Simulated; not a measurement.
## GaSe (layers cut from the bulk crystal): G0W0 under other settings

A base run on GaSe (layers cut from the bulk crystal), then changed inputs.

Program: an electronic-structure code. Level of theory: G0W0 on PBE, plane waves, PAW. Results are calculated unless marked as measured.

This is a report of a sequence of runs, with most program output left out.

### Step 1. Starting point

The cell holds 4 atoms: 2 Se and 2 Ga. Its edges and angles: a = 3.773 Å, b = 3.773 Å, c = 32.800 Å, α = 90.0°, β = 90.0°, γ = 120.0°. It derives from GaSe. Vacuum lies along c.

The structure was relaxed with PBE-D3(BJ). The runs that relaxed it are not among those shown. The default PAW set here is soft_2. Its files were made with PBE. The Coulomb interaction is cut off across the vacuum.

### Step 2. The base run: 6×6×1 mesh, 305 empty bands, screening to 48 eV

G0W0 replaces the xc potential by the self-energy, built once from these orbitals. Only a window of levels is corrected, while the sums run over the empty bands that the input names.

Contents of input.yaml:

```yaml
crystal:
  lattice:
    - [3.7727289166, 0.0, 0.0]
    - [-1.8863644583, 3.2672790834, 0.0]
    - [0.0, 0.0, 32.8]
  atoms:
    - { symbol: Se, position: [0.0, 0.0, 0.426744837] }
    - { symbol: Ga, position: [0.3333333333, 0.6666666667, 0.4627196922] }
    - { symbol: Ga, position: [0.3333333333, 0.6666666667, 0.5372802721] }
    - { symbol: Se, position: [0.0, 0.0, 0.573255163] }
  periodic: [true, true, false]
kpoints:
  mp_grid: { grid: [6, 6, 1] }
hamiltonian:
  xc: pbe
scf:
  occupations: { method: fixed }
gw:
  n_empty_bands: 305
  ecut_chi: 48.0
  qp_bands: [v2, c2]
  qp_kpoints: band_edges
  screening: { model: contour_deformation }
```

Run with:

```
$ dft run input.yaml --threads 3 --pin off --max-ram 92160MiB --backend cuda --events-out ev --progress --plain --runs-dir out --devices 1 --max-vram 13GiB
```

Wall time 33 s (1 × NVIDIA H100 80GB HBM3 (shared by 6 runs) with 3 threads of AMD EPYC 7R13 (Zen 3), shared host); peak memory 1.6 GiB.

This step gave:

- bands summed: 334
- plane waves in the screening matrix: 301
- q-points in the mesh: 36
- G0W0 gap on the mesh: 3.457 eV
- k of the valence top: 0, 0.1667, 0
- k of the conduction bottom: 0, -0.5, 0
- starting gap on the mesh: 2.048 eV
- Z at the valence top: 0.7586
- Z at the conduction bottom: 0.7788
- least direct G0W0 gap on the computed points: 3.585 eV

The gap on the mesh goes from 2.05 eV to 3.46 eV, a correction of +1.41 eV, though a band edge has moved to another state.

### Step 3. Variant: frequency model

Edit input.yaml of step 2 so:

```diff
@@ -22,2 +22,2 @@
   qp_kpoints: band_edges
-  screening: { model: contour_deformation }
+  screening: { model: godby_needs }
```

The job ended after 30 s (1 × NVIDIA H100 80GB HBM3 (shared by 6 runs) with 3 threads; peak memory 1.9 GiB; 52 s of CPU time).

The G0W0 gap on the mesh is 3.484 eV.

Against the base:

| setting | base | variant |
| --- | --- | --- |
| frequency model | contour deformation | plasmon pole |

```
                                    quantity  variant   base
                    starting gap on the mesh    2.048  2.048
                        G0W0 gap on the mesh    3.484  3.457
least direct G0W0 gap on the computed points    3.650  3.585
                        Z at the valence top    0.792  0.759
                  Z at the conduction bottom    0.806  0.779
```

### Step 4. Variant: taller cell

The cell differs from the one that the last finished run ended in (c 32.800 → 44.800 Å).

Contents of input.yaml:

```yaml
crystal:
  lattice:
    - [3.7727289166, 0.0, 0.0]
    - [-1.8863644583, 3.2672790834, 0.0]
    - [0.0, 0.0, 44.8]
  atoms:
    - { symbol: Se, position: [0.0, 0.0, 0.4463667556] }
    - { symbol: Ga, position: [0.3333333333, 0.6666666667, 0.472705489] }
    - { symbol: Ga, position: [0.3333333333, 0.6666666667, 0.5272944849] }
    - { symbol: Se, position: [0.0, 0.0, 0.5536332444] }
  periodic: [true, true, false]
kpoints:
  mp_grid: { grid: [6, 6, 1] }
hamiltonian:
  xc: pbe
scf:
  occupations: { method: fixed }
gw:
  n_empty_bands: 417
  ecut_chi: 48.0
  qp_bands: [v2, c2]
  qp_kpoints: band_edges
  screening: { model: contour_deformation }
```

It took 65 s on 1 × NVIDIA H100 80GB HBM3 (shared by 6 runs) with 3 threads; peak memory 2 GiB; 82 s of CPU time.

The G0W0 gap on the mesh is 3.456 eV.

Against the base:

```csv
setting,base,variant
empty bands,305,417
cell height (Å),32.8,44.8
```

| quantity | variant | base |
| --- | --- | --- |
| starting gap on the mesh | 2.048 | 2.048 |
| G0W0 gap on the mesh | 3.456 | 3.457 |
| least direct G0W0 gap on the computed points | 3.584 | 3.585 |
| Z at the valence top | 0.759 | 0.759 |
| Z at the conduction bottom | 0.779 | 0.779 |

### Step 5. Summary of results

```json
{
  "base": "3.46 eV, 33 s",
  "frequency model": "3.48 eV, 30 s",
  "taller cell": "3.46 eV, 65 s"
}
```

Frequency model: the gap moves by +0.03 eV. Taller cell: the gap moves by −0.001 eV. The variant differs from the base in empty bands and cell height together, so the change can't be laid to one of them. All runs here use a coarse mesh and modest cutoffs; they test settings and are not final values. The mesh in the plane is coarse for a sheet; gap and any exciton binding can still move on denser ones. The many-body steps are scalar-relativistic: spin-orbit coupling is not in them.

[Paths, hosts, dates, memory and timing lines, banners, echoed tables and standing remarks are left out of the program output.]

[Logs are printed without paths, hosts, clocks, repeated set-up lines and the standing remarks that a program may print on its own settings, such as how far it seeks lower states.]

[Runs of the session that timed out or met a known fault of the program may be left out.]

[Cells called generated may have been cut or substituted from an entry of the Crystallography Open Database or the Materials Project.]

[Hosts, paths, dates, database ids (printed as entryN), source tags and the programs' standing remarks are cut or masked in the printed files.]
